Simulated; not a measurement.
# Calculated records

The energy per atom of SrZn2 (Imma). The structure is orthorhombic, space group Imma (No. 74). Conventional cell: a = 4.743 Å, b = 7.725 Å, c = 7.658 Å, α = 90.00°, β = 90.00°, γ = 90.00°. Nearest to Sr lie 12 Zn at 3.21 to 3.52 Å. Nearest to Zn lie 4 Zn at 2.72 to 2.80 Å and 6 Sr at 3.21 to 3.52 Å. Farther neighbours are not listed. The calculation used plane-wave PAW DFT, r2SCAN; relaxation of a reference phase for chemical potentials; PAW set soft_1, with cutoff 500 eV, 10×10×10 k-mesh, smearing width 0.05 eV, PAW set soft 1. The formation energy from Sr (fcc) and Zn (hcp) is -0.248 eV/atom, the volume per atom, start and end is 23.39 and 23.38 Å³ and the cell vectors at the end, lengths are 5.933, 5.933, 5.933 Å. It took 1 run, 54 s in all on 4 threads of Intel Xeon Platinum 8375C at 2.90GHz (Ice Lake), shared host (the runs of this entry). The energy per atom is on the program's own zero and has a meaning only in differences between runs alike.

```xyz
6
Lattice="-2.3713 3.8624 3.8291 2.3713 -3.8624 3.8291 2.3713 3.8624 -3.8291" Properties=species:S:1:pos:R:3 pbc="T T T"
Sr    0.0000    1.9312    0.4072
Sr    2.3713    1.9312    3.4219
Zn    0.0000    0.5327    5.0807
Zn    2.3713    3.3297   -1.2516
Zn    2.3713   -0.5327    1.2516
Zn    0.0000    4.3951    2.5775
```

[Logs are printed without paths, hosts, clocks, repeated set-up lines and the standing remarks that a program may print on its own settings, such as how far it seeks lower states.]

[Hosts, paths, dates, database ids (printed as entryN), source tags and the programs' standing remarks are cut or masked in the printed files.]
